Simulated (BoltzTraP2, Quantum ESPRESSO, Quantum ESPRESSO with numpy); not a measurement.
# Carriers in GaN, part 4 of 4

Aim: where do the bands of GaN have their extrema, how heavy are electrons and holes, and what Seebeck coefficient follows?

Quantum ESPRESSO 7.5; DFT PBEsol, scalar-relativistic, plane waves, PseudoDojo norm-conserving pseudopotentials.

So far, gap on the ground-state mesh (eV): step 2 (a first look on a coarse mesh) 1.70.

## (6) Boltzmann transport at constant relaxation time

The bands are interpolated by star functions and summed on a fine mesh. With rigid bands and one relaxation time τ, the Seebeck coefficient is free of τ and the conductivities scale with it.

This step: DFT PBEsol, scalar-relativistic, plane waves, PseudoDojo norm-conserving pseudopotentials (Quantum ESPRESSO with numpy post-processing).

Numbers from this step:

```
hole density-of-states mass at 300 K     : 2.88 m_e, all valleys
electron density-of-states mass at 300 K : 0.156 m_e, all valleys; rough where light
gap used                                 : 1.705 eV
```

Rigid bands, constant relaxation time; rows that the mesh does not resolve are left out; x, y and z agree. Transport, by row, the first 40 of 44 rows:

```tsv
T (K)	doping (cm^-3, + holes)	mu - E_VBM (eV)	S x (uV/K)	sigma/tau x (1/(Ω m s))	kappa_e/tau x (W/(m K s))	S² sigma/tau x (W/(m K² s))	R_H, B along z (cm³/C)	Lorenz number (1e-8 V²/K²)	conductivity mass (m_e)	minority/majority carriers	mean S with tau ~ 1/DOS (uV/K)
300	-1.00e21	2.942	-9.6	6.24e19	4.59e14	5.72e9	-0.00616	2.45	0.452	4.70e-51	-0.3
300	-3.00e20	2.413	-14.8	2.71e19	1.99e14	5.94e9	-0.0207	2.45	0.312	1.20e-41	0.4
300	-1.00e20	2.103	-26.9	1.17e19	8.53e13	8.51e9	-0.0626	2.42	0.24	5.80e-36	-11.6
300	-3.00e19	1.903	-54.4	4.21e18	2.94e13	1.24e10	-0.209	2.33	0.201	4.50e-32	-26.5
300	-1.00e18	1.699	-258.6	1.69e17	9.54e11	1.13e10	-6.25	1.89	0.167	3.50e-27	-200.8
300	-1.00e17	1.635	-452	1.70e16	9.42e10	3.47e9	-62.7	1.85	0.166	4.20e-25	-392.4
300	1.00e17	0.1838	835.3	3.12e15	1.63e10	2.17e9	64.1	1.74	0.904	4.30e-25	793.1
300	1.00e18	0.1242	636.9	3.12e16	1.63e11	1.26e10	6.41	1.74	0.904	4.30e-27	594.8
300	3.00e18	0.0957	542.3	9.35e16	4.89e11	2.75e10	2.13	1.74	0.904	4.70e-28	500.4
300	1.00e19	0.0641	438.8	3.12e17	1.63e12	6.01e10	0.639	1.75	0.904	4.20e-29	397.4
300	3.00e19	0.0343	344.8	9.37e17	4.94e12	1.11e11	0.212	1.76	0.902	4.40e-30	304.9
300	1.00e20	-0.0015	243.4	3.13e18	1.69e13	1.86e11	0.0624	1.8	0.899	3.30e-31	207.3
300	3.00e20	-0.0432	156.3	9.37e18	5.44e13	2.29e11	0.0202	1.93	0.902	2.20e-32	124.9
300	1.00e21	-0.1182	81.9	3.02e19	1.99e14	2.03e11	0.00572	2.2	0.933	3.60e-34	56.6
600	-3.00e20	2.407	-30.4	2.70e19	3.89e14	2.49e10	-0.0208	2.4	0.314	7.20e-21	-4.4
600	-1.00e20	2.095	-53.3	1.16e19	1.60e14	3.29e10	-0.0627	2.31	0.243	9.10e-18	-20
600	-3.00e19	1.889	-102.3	4.09e18	5.25e13	4.28e10	-0.21	2.14	0.207	1.60e-15	-58
600	-1.00e19	1.776	-169.2	1.47e18	1.76e13	4.22e10	-0.629	1.99	0.191	4.30e-14	-116.8
600	-3.00e18	1.692	-260.4	4.59e17	5.22e12	3.11e10	-2.1	1.89	0.184	7.40e-13	-202.2
600	-1.00e18	1.628	-351.1	1.55e17	1.73e12	1.91e10	-6.29	1.86	0.182	7.60e-12	-290.7
600	-1.00e17	1.506	-547.6	1.56e16	1.72e11	4.67e9	-62.9	1.85	0.181	8.10e-10	-486.3
600	1.00e17	0.4232	918.8	3.05e15	3.26e10	2.58e9	59.3	1.78	0.923	8.10e-10	877.4
600	1.00e18	0.3041	720.4	3.05e16	3.26e11	1.58e10	5.93	1.78	0.923	8.10e-12	679
600	3.00e18	0.2472	625.7	9.16e16	9.77e11	3.59e10	1.98	1.78	0.923	9.00e-13	584.4
600	1.00e19	0.1846	522.1	3.05e17	3.26e12	8.32e10	0.592	1.78	0.923	8.00e-14	480.8
600	3.00e19	0.1268	427.8	9.15e17	9.81e12	1.67e11	0.197	1.79	0.924	8.80e-15	386.7
600	1.00e20	0.0611	325.3	3.04e18	3.30e13	3.22e11	0.0588	1.81	0.925	7.40e-16	284.9
600	3.00e20	-0.0054	234.3	9.09e18	1.01e14	4.99e11	0.0194	1.86	0.93	6.80e-17	195.4
600	1.00e21	-0.1008	143.5	2.97e19	3.57e14	6.11e11	0.00561	2	0.949	3.20e-18	108.8
900	-3.00e20	2.398	-45.7	2.66e19	5.65e14	5.55e10	-0.0209	2.36	0.317	8.30e-14	-8.7
900	-1.00e20	2.081	-79	1.13e19	2.24e14	7.05e10	-0.0632	2.21	0.25	1.50e-11	-33.2
900	-3.00e19	1.865	-142.3	3.92e18	7.14e13	7.94e10	-0.211	2.02	0.216	8.00e-10	-87.8
900	-1.00e19	1.735	-219.6	1.39e18	2.40e13	6.70e10	-0.634	1.92	0.203	1.30e-8	-160
900	-3.00e18	1.624	-316	4.28e17	7.18e12	4.27e10	-2.11	1.86	0.198	1.80e-7	-253.6
900	-1.00e18	1.534	-408.4	1.44e17	2.39e12	2.40e10	-6.34	1.85	0.196	1.70e-6	-345.1
900	-1.00e17	1.353	-605.7	1.44e16	2.42e11	5.30e9	-63.4	1.86	0.195	1.80e-4	-542
900	1.00e17	0.6828	968.3	2.98e15	6.07e10	2.79e9	56.5	2.26	0.947	1.80e-4	797.3
900	1.00e18	0.5042	771.8	2.97e16	4.84e11	1.77e10	5.69	1.81	0.947	1.80e-6	726.9
900	3.00e18	0.4189	677.2	8.92e16	1.45e12	4.09e10	1.9	1.8	0.947	2.00e-7	633.5
900	1.00e19	0.3253	573.5	2.97e17	4.83e12	9.78e10	0.569	1.8	0.948	1.80e-8	530
```

Mean of the diagonal. Table of Seebeck coefficient by p-type doping:

```tsv
p-type doping (cm^-3)	300 K (μV/K)	600 K (μV/K)	900 K (μV/K)
1.0e17	835	919	968
1.0e18	637	720	772
3.0e18	542	626	677
1.0e19	439	522	574
3.0e19	345	428	479
1.0e20	243	325	376
3.0e20	156	234	284
1.0e21	81.9	144	188
```

Table of density of states by energy, zero at the valence-band maximum; read off at these points:

energy (eV), density of states (states/eV/cell) and a bar:
```
    -1.50       1.29 ###########################
    -1.40       1.37 #############################
    -1.32       1.42 ##############################
    -1.30       1.32 ############################
    -1.20       1.36 #############################
    -1.10       1.34 ############################
    -1.00       1.42 ##############################
    -0.90       1.09 #######################
    -0.80       0.88 ###################
    -0.70       0.80 #################
    -0.60       0.75 ################
    -0.50       0.61 #############
    -0.40       0.54 ###########
    -0.30       0.44 #########
    -0.20       0.37 ########
    -0.10       0.23 #####
     0.00       0.02 
     0.10       0.00 
     0.20       0.00 
     0.30       0.00 
     0.40       0.00 
     0.50       0.00 
     0.60       0.00 
     0.70       0.00 
     0.80       0.00 
     0.90       0.00 
     1.00       0.00 
     1.10       0.00 
     1.20       0.00 
     1.30       0.00 
     1.40       0.00 
     1.50       0.00 
     1.60       0.00 
     1.70       0.00 
     1.80       0.00 
     1.90       0.01 
     2.00       0.01 
     2.10       0.01 
     2.20       0.01 
     2.30       0.01 
     2.40       0.02 
     2.50       0.02 #
     2.60       0.01 
     2.70       0.03 #
     2.80       0.04 #
     2.90       0.05 #
     3.00       0.05 #
     3.10       0.05 #
     3.20       0.04 #
```

Settings: bands on 24×24×24 points, 2526 star functions (5 a point), sums on 120×120×120; no shift of the gap.

The thermal density-of-states mass of electrons, 0.16 mₑ, agrees with 0.15 mₑ from the curvature and the valley count.

## (7) The same bands in BoltzTraP2

A public code on the same bands checks the own sums.

This step: DFT PBEsol, scalar-relativistic, plane waves, PseudoDojo norm-conserving pseudopotentials; rigid bands, constant relaxation time (BoltzTraP2 26.3.1).

The run is started by

```console
btp2 -vv -n 8 interpolate -m 3 -e -0.1 -E 0.1 x.save
btp2 -vv -n 8 integrate interpolation.bt2 300:801:250
```

Numbers of over 12 decimals in the logs are rounded to 6 here.

The log of the run:

```text
[... loader messages cut ...]
INFO    │ successfully loaded a Quantum ESPRESSO calculation
INFO    │ Fermi energy: 0.384234
INFO    │ Number of independent second-order linear response tensors: 1
INFO    │ Nvalence (before BANDANA) = 18
INFO    │ BANDANA output
INFO    │ 6 0.123391 0.384234 True
INFO    │ 7 0.223057 0.384234 True
INFO    │ 8 0.248902 0.384234 True
INFO    │ 9 0.446895 0.633962 True
INFO    │ Nvalence (after BANDANA chops off low and high lying bands) = 6.0
INFO    │ there are 413 irreducible k points in the input
INFO    │ 1239 irreducible k points have been requested
INFO    │ 48 unique rotations
INFO    │ 59472 total k points in the sphere
INFO    │ 1477 irreducible k points have been generated
INFO    │ the interpolation took 1.31 s
INFO    │ about to save the results to <dir>
INFO    │ saving the results took 0.119 s
INFO    │ successfully loaded a BT2 calculation
INFO    │ Fermi energy: 0.384234
INFO    │ sucessfully loaded interpolation.bt2
INFO    │ rebuilding the bands took 1.11 s
INFO    │ computing the DOS took 0.395 s
INFO    │ smoothing the DOS took 0.00106 s
INFO    │ Temperatures: [300. 550. 800.]
INFO    │ Fermi level from DFT: 0.384234
INFO    │ Refined Fermi level: 0.415777
INFO    │ Intrinsic chemical potential for each T: [0.41577734 0.41577734 0.41577734]
INFO    │ Chemical potentials: [0.14710608 0.14758077 0.14805545 0.14853014 0.14900482 0.1494795
INFO    │  ...
INFO    │ computing the FD moments took 0.536 s
INFO    │ trace output file: interpolation.trace
INFO    │ conductivity/seebeck output file: interpolation.condtens
INFO    │ Hall coefficient output file: interpolation.halltens
INFO    │ JSON output file: interpolation.btj
```

Elapsed: 9.3 s, on 8 threads of AMD EPYC 7R43, shared host; peak memory 0.42 GiB; 11 s of CPU time.

Resolved: 1.6 or more steps of the interpolation mesh to the thermal or Fermi wavevector, and some 400 points in the thermal shell; interpolated between the rows of .condtens and .halltens to the stated doping; x, y and z agree. Transport, by row:

```tsv
T (K)	doping (cm^-3, + holes)	mu - E_VBM (eV)	S x (uV/K)	sigma/tau x (1/(Ω m s))	kappa_e/tau x (W/(m K s))	R_H xyz, B along z (cm³/C)	resolved by the mesh
300	-1.00e21	2.938	5	6.94e19	4.14e14	-0.00555	no
300	-3.00e20	2.41	7.4	2.46e19	2.22e14	-0.023	no
300	-1.00e20	2.103	-40.4	1.01e19	9.86e13	-0.0721	no
300	-3.00e19	1.902	-33.7	3.77e18	3.41e13	-0.234	no
300	-1.00e19	1.801	-110.5	1.41e18	1.03e13	-0.687	no
300	-1.00e18	1.698	-249.2	1.80e17	8.21e11	-5.86	no
300	1.00e18	0.1244	636.8	3.07e16	1.58e11	6.24	yes
300	1.00e19	0.0642	438.6	3.08e17	1.59e12	0.626	yes
300	3.00e19	0.0344	344.4	9.26e17	4.82e12	0.21	yes
300	1.00e20	-0.0017	242.2	3.11e18	1.66e13	0.064	yes
300	3.00e20	-0.0435	153.7	9.28e18	5.52e13	0.0211	no
300	1.00e21	-0.1194	85.2	3.01e19	2.00e14	0.00555	no
550	-1.00e21	2.937	-13.4	6.39e19	8.12e14	-0.00602	yes
550	-3.00e20	2.408	-24.8	2.69e19	3.68e14	-0.0209	no
550	-1.00e20	2.096	-50.6	1.14e19	1.54e14	-0.0637	no
550	-3.00e19	1.893	-97.6	4.07e18	5.09e13	-0.211	no
550	-1.00e19	1.781	-160.4	1.45e18	1.67e13	-0.646	no
550	-1.00e18	1.64	-333.7	1.56e17	1.66e12	-6.36	no
550	1.00e18	0.2722	709.5	3.04e16	2.99e11	6	yes
550	1.00e19	0.1626	511.4	3.04e17	3.01e12	0.6	yes
550	3.00e19	0.1095	417.1	9.13e17	9.08e12	0.2	yes
550	1.00e20	0.0488	314.7	3.04e18	3.06e13	0.0597	yes
550	3.00e20	-0.0136	224.4	9.08e18	9.46e13	0.0196	yes
550	1.00e21	-0.1055	135.9	2.98e19	3.31e14	0.00559	yes
800	-1.00e21	2.931	-23.6	6.26e19	1.21e15	-0.00613	yes
800	-3.00e20	2.401	-40.1	2.69e19	5.06e14	-0.0208	yes
800	-1.00e20	2.086	-69.9	1.14e19	2.06e14	-0.0631	no
800	-3.00e19	1.875	-131.8	3.99e18	6.53e13	-0.21	no
800	-1.00e19	1.75	-205.3	1.40e18	2.23e13	-0.64	no
800	-1.00e18	1.566	-390.1	1.46e17	2.25e12	-6.41	no
800	1.00e18	0.4354	757	2.99e16	4.28e11	5.76	yes
800	1.00e19	0.2763	558.9	2.99e17	4.32e12	0.576	yes
800	3.00e19	0.1997	464.5	8.97e17	1.30e13	0.192	yes
800	1.00e20	0.1136	361.7	2.99e18	4.35e13	0.0573	yes
800	3.00e20	0.0294	269.7	8.93e18	1.32e14	0.0189	yes
800	1.00e21	-0.0828	174.9	2.94e19	4.57e14	0.00551	yes
```

Where its mesh resolves the carriers it lies within 2 µV/K of the own sums, in the mean over directions.

## (8) Results

| Quantity | Value |
| --- | --- |
| gap | 1.705 eV, direct |
| valence-band maximum | Γ |
| conduction-band minimum | Γ |
| electron masses (mₑ) | 0.154, 0.154, 0.154 |
| hole masses along [100], from the top branch down (mₑ) | 0.871, 0.871, 0.158 |
| hole masses along [111], from the top branch down (mₑ) | 1.96, 1.96, 0.132 |
| Seebeck coefficient at 300 K, p-type 1e19 cm⁻³ (x, y, z) | 439, 439, 439 µV/K |

What this shows: GaN has a direct gap of 1.71 eV at this level, from Γ to Γ, with conductivity masses of 0.15 mₑ (from the curvature) for electrons and 0.90 mₑ (thermal average) for holes. The conduction valley is nearly isotropic. The valence top is 3-fold degenerate, so holes have several branches whose masses depend on direction. Spin–orbit coupling, left out here, would split a branch off, which lowers the hole density of states and the p-type Seebeck coefficient. At 1e20 cm⁻³ and 300 K the power factor over τ is larger for holes, by a factor of 22; equal relaxation times are assumed, which favours heavy bands. BoltzTraP2 and the finer own interpolation differ by 0 µV/K in the median over 4 shared points, 1 at most. In a two-band k·p picture mₑ/m* = 1 + E_P/E_g, which gives a Kane energy of 9 eV: the mass scales with the gap, so a level that opens the gap makes the electrons heavier. Between 1e17 and 1e18 cm⁻³ the Seebeck coefficient of holes falls by 198 µV/K, the (k/e) ln 10 = 198 µV/K a decade of a non-degenerate gas. Semilocal functionals usually give gaps that are too small, and light masses that are too light along with them. Spin–orbit coupling is left out, which can shift and split bands of the heavier elements.

[Launcher and loader lines and one remark on files are left out of these logs.]

[Logs are printed without paths, hosts, clocks, repeated set-up lines and the standing remarks that a program may print on its own settings, such as how far it seeks lower states.]

[Hosts, paths, dates, database ids (printed as entryN), source tags and the programs' standing remarks are cut or masked in the printed files.]
